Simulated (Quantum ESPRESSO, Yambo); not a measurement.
Two runs on HfS2 (P-3m1).

```
Hf S
1.0
     3.63500    0.00000    0.00000
    -1.81750    3.14800    0.00000
     0.00000    0.00000    5.85000
Hf S
1 2
Direct
  0.00000 0.00000 0.00000
  0.66667 0.33333 0.75339
  0.33333 0.66667 0.24661
```

Geometry: measured lattice (from a paper); atoms relaxed with PBE; the structure entry is the Materials Project's. The runs that relaxed it are not among those shown. Spin-orbit coupling is left out unless a run names it.

The first (Yambo, G0W0 on PBE, norm-conserving files, 6×6×4 mesh, 125 bands, screening to 136.1 eV, Godby-Needs plasmon pole) moved the gap on the mesh from 1.02 eV to 2.14 eV.

Q: What gap does the second give (Yambo, one-shot Hartree-Fock on PBE, norm-conserving files, 6×6×4 mesh, 125 bands, static)?

7.92 eV, that is +5.79 eV from the first. Without screening, exchange opens the gap far too much.

The many-body steps are scalar-relativistic: spin-orbit coupling is not in them.

Measured cost of this study's runs, whether or not they are used above (HfS2, 3 atoms, k-mesh 6×6×4, cutoff 50 Ry), all on 4 MPI ranks of Intel Xeon Platinum 8259CL at 2.50GHz (Skylake/Cascade Lake), shared host:

| program | run | level | bands | wall time |
| --- | --- | --- | --- | --- |
| Quantum ESPRESSO's pw.x | SCF | PBE | – | 8.7 s |
| Quantum ESPRESSO's pw.x | states at fixed density | PBE | 291 | 88 s |

Each time is that of one step. Some steps read the files of earlier runs, which need not all be listed here.

[Paths, hosts, dates, memory and timing lines, banners, echoed tables and standing remarks are left out of the program output.]

[Logs are printed without paths, hosts, clocks, repeated set-up lines and the standing remarks that a program may print on its own settings, such as how far it seeks lower states.]

[Runs of the session that timed out or met a known fault of the program may be left out.]

[Hosts, paths, dates, database ids (printed as entryN), source tags and the programs' standing remarks are cut or masked in the printed files.]

[This study's Quantum ESPRESSO runs used version 7.5.]
